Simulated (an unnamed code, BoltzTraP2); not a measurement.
# Carriers in K2Te, part 3 of 3

Wanted: the gap, valleys, effective masses and constant-relaxation-time transport of K2Te.

unnamed code; DFT LDA, scalar-relativistic, plane waves, PAW.

So far, gap on the ground-state mesh (eV): step 2 (a first look on a coarse mesh) 1.96; step 3 (relaxation) 2.14; step 5 (tight relaxation) 2.15; step 6 (bands over the whole zone) 2.14; step 9 (curvature at the band edges) 2.14. Also hole density-of-states mass at 300 K (m_e): step 10 (transport from the interpolated bands) 46.4.

The database entry behind the starting cell differs from later determinations by our own check (0.1 to 0.3 % short, probably kX units), so it need not match the best structure at ambient conditions.

### 11. The same bands in BoltzTraP2

BoltzTraP2 reads the same dense bands, as an independent check.

This step: DFT LDA, scalar-relativistic, plane waves, PAW; rigid bands, constant relaxation time (BoltzTraP2 26.3.1).

Run with:

```
$ btp2 -vv -n 2 interpolate -m 5 -e -0.11 -E 0.11 boltztrap.boltztrap
$ btp2 -vv -n 2 integrate interpolation.bt2 250:800:250
```

Numbers of over 12 decimals in the logs are rounded to 6 here.

What it wrote:

```text
[... loader messages cut ...]
INFO    │ successfully loaded a VASP calculation
INFO    │ Fermi energy: 0.143761
INFO    │ Number of independent second-order linear response tensors: 1
INFO    │ Nvalence (before BANDANA) = 34.0
INFO    │ BANDANA output
INFO    │ 14 0.071065 0.100576 True
INFO    │ 15 0.086188 0.104086 True
INFO    │ 16 0.100576 0.104345 True
INFO    │ 17 0.183172 0.256300 True
INFO    │ Nvalence (after BANDANA chops off low and high lying bands) = 6.0
INFO    │ there are 72 irreducible k points in the input
INFO    │ 360 irreducible k points have been requested
INFO    │ 48 unique rotations
INFO    │ 17280 total k points in the sphere
INFO    │ 469 irreducible k points have been generated
INFO    │ the interpolation took 0.0417 s
INFO    │ about to save the results to <dir>
INFO    │ saving the results took 0.0278 s
INFO    │ successfully loaded a BT2 calculation
INFO    │ Fermi energy: 0.143761
INFO    │ sucessfully loaded interpolation.bt2
INFO    │ rebuilding the bands took 0.144 s
INFO    │ computing the DOS took 0.0649 s
INFO    │ smoothing the DOS took 0.00045 s
INFO    │ Temperatures: [250. 500. 750.]
INFO    │ Fermi level from DFT: 0.143761
INFO    │ Refined Fermi level: 0.143815
INFO    │ Intrinsic chemical potential for each T: [0.14381491 0.14381491 0.14381491]
INFO    │ Chemical potentials: [0.09301731 0.09341263 0.09380794 0.09420325 0.09459856 0.09499387
INFO    │  ...
INFO    │ computing the FD moments took 0.0617 s
INFO    │ trace output file: interpolation.trace
INFO    │ conductivity/seebeck output file: interpolation.condtens
INFO    │ Hall coefficient output file: interpolation.halltens
INFO    │ JSON output file: interpolation.btj
```

The job ended after 2.9 s (2 threads of Intel Xeon 6975P-C (Granite Rapids), shared host; peak memory 0.54 GiB; 3.1 s of CPU time).

Resolved: 1.6 or more steps of the interpolation mesh to the thermal or Fermi wavevector, and some 400 points in the thermal shell; interpolated between the rows of .condtens and .halltens to the stated doping; x, y and z agree. Transport, by row:

| T (K) | doping (cm^-3, + holes) | mu - E_VBM (eV) | S x (uV/K) | sigma/tau x (1/(Ω m s)) | kappa_e/tau x (W/(m K s)) | R_H xyz, B along z (cm³/C) | resolved by the mesh |
| --- | --- | --- | --- | --- | --- | --- | --- |
| 250 | -1.00e21 | 3.03 | -29.5 | 5.75e19 | 3.22e14 | -0.00598 | yes |
| 250 | -3.00e20 | 2.642 | -9.7 | 2.32e19 | 1.26e14 | -0.0201 | no |
| 250 | -1.00e20 | 2.401 | -20.5 | 8.47e18 | 5.20e13 | -0.0632 | no |
| 250 | -3.00e19 | 2.264 | -79.8 | 2.77e18 | 1.49e13 | -0.208 | no |
| 250 | -1.00e19 | 2.196 | -125.2 | 9.52e17 | 4.81e12 | -0.627 | no |
| 250 | -1.00e18 | 2.125 | -306.7 | 9.83e16 | 4.41e11 | -6.19 | no |
| 250 | 1.00e18 | 0.1908 | 917.9 | 1.54e15 | 5.54e9 | 26.4 | yes |
| 250 | 1.00e19 | 0.1411 | 719.8 | 1.54e16 | 5.65e10 | 2.64 | yes |
| 250 | 3.00e19 | 0.1174 | 625.2 | 4.61e16 | 1.70e11 | 0.88 | yes |
| 250 | 1.00e20 | 0.0914 | 521.5 | 1.54e17 | 5.68e11 | 0.265 | yes |
| 250 | 3.00e20 | 0.0674 | 426.9 | 4.60e17 | 1.71e12 | 0.089 | yes |
| 250 | 1.00e21 | 0.0402 | 323.3 | 1.53e18 | 5.79e12 | 0.0275 | yes |
| 500 | -1.00e21 | 3.011 | -39.2 | 5.38e19 | 7.03e14 | -0.00641 | yes |
| 500 | -3.00e20 | 2.639 | -33.4 | 2.21e19 | 2.63e14 | -0.0209 | yes |
| 500 | -1.00e20 | 2.396 | -66.7 | 8.47e18 | 9.63e13 | -0.0624 | no |
| 500 | -3.00e19 | 2.25 | -132.4 | 2.71e18 | 2.79e13 | -0.209 | no |
| 500 | -1.00e19 | 2.171 | -208.3 | 9.19e17 | 9.12e12 | -0.632 | no |
| 500 | -1.00e18 | 2.056 | -397.2 | 9.35e16 | 8.82e11 | -6.29 | no |
| 500 | 1.00e18 | 0.4014 | 961 | 1.74e15 | 1.08e10 | 25.5 | yes |
| 500 | 1.00e19 | 0.3021 | 762.7 | 1.74e16 | 1.09e11 | 2.55 | yes |
| 500 | 3.00e19 | 0.2548 | 668.1 | 5.21e16 | 3.28e11 | 0.85 | yes |
| 500 | 1.00e20 | 0.2027 | 564.3 | 1.74e17 | 1.10e12 | 0.255 | yes |
| 500 | 3.00e20 | 0.1549 | 469.4 | 5.22e17 | 3.30e12 | 0.0849 | yes |
| 500 | 1.00e21 | 0.1012 | 365.1 | 1.75e18 | 1.11e13 | 0.0254 | yes |
| 750 | -1.00e21 | 2.986 | -52.8 | 5.24e19 | 1.07e15 | -0.00655 | yes |
| 750 | -3.00e20 | 2.631 | -53 | 2.18e19 | 3.88e14 | -0.0209 | yes |
| 750 | -1.00e20 | 2.385 | -97.7 | 8.33e18 | 1.33e14 | -0.0624 | no |
| 750 | -3.00e19 | 2.227 | -174.9 | 2.65e18 | 3.89e13 | -0.209 | no |
| 750 | -1.00e19 | 2.13 | -259.3 | 8.97e17 | 1.28e13 | -0.629 | yes |
| 750 | -1.00e18 | 1.969 | -452.4 | 9.06e16 | 1.26e12 | -6.29 | yes |
| 750 | 1.00e18 | 0.6161 | 970.4 | 1.93e15 | 1.43e10 | 19.3 | yes |
| 750 | 1.00e19 | 0.4672 | 772.2 | 1.93e16 | 1.45e11 | 1.93 | yes |
| 750 | 3.00e19 | 0.3962 | 677.5 | 5.78e16 | 4.35e11 | 0.642 | yes |
| 750 | 1.00e20 | 0.3181 | 573.7 | 1.93e17 | 1.45e12 | 0.192 | yes |
| 750 | 3.00e20 | 0.2465 | 478.7 | 5.80e17 | 4.37e12 | 0.0639 | yes |
| 750 | 1.00e21 | 0.1664 | 374 | 1.94e18 | 1.47e13 | 0.0189 | yes |

### 12. Results

| Property | Result |
| --- | --- |
| gap | 2.145 eV, indirect |
| valence-band maximum | Γ–K at 0.92 |
| conduction-band minimum | Γ |
| electron masses (mₑ) | 0.279, 0.279, 0.279 |
| hole masses (mₑ) | 3.04, 18.1, 22.8 |
| hole valleys | 12 |
| Seebeck coefficient at 300 K, n-type 1e19 cm⁻³ (x, y, z) | -151, -151, -151 µV/K |
| Seebeck coefficient at 300 K, p-type 1e19 cm⁻³ (x, y, z) | 735, 735, 735 µV/K |

What this shows: K2Te has an indirect gap of 2.14 eV at this level, from Γ–K at 0.92 to Γ, with conductivity masses of 0.28 mₑ (from the curvature) for electrons and 7.0 mₑ for holes. The conduction valley is nearly isotropic. At 1e20 cm⁻³ and 300 K the power factor over τ is larger for holes, by a factor of 3.1; equal relaxation times are assumed, which favours heavy bands. Between 1e17 and 1e18 cm⁻³ the Seebeck coefficient of holes falls by 198 µV/K, the (k/e) ln 10 = 198 µV/K a decade of a non-degenerate gas. At 300 K and 1e18 cm⁻³ the holes give a Lorenz number of 1.47e-8 V²/K², against 1.86e-8 for one parabolic band: bands that are flat along one direction or narrow against kT pull it down (1.49e-8 in two dimensions). Holes this heavy tend to trap themselves as small polarons, for which band transport fails. Semilocal functionals usually give gaps that are too small, and light masses that are too light along with them. Spin–orbit coupling is left out, which can shift and split bands of the heavier elements. A valley off the symmetry points is so flat that its masses mean little at room temperature.

[Launcher and loader lines and one remark on files are left out of these logs.]

[Logs are printed without paths, hosts, clocks, repeated set-up lines and the standing remarks that a program may print on its own settings, such as how far it seeks lower states.]

[Hosts, paths, dates, database ids (printed as entryN), source tags and the programs' standing remarks are cut or masked in the printed files.]
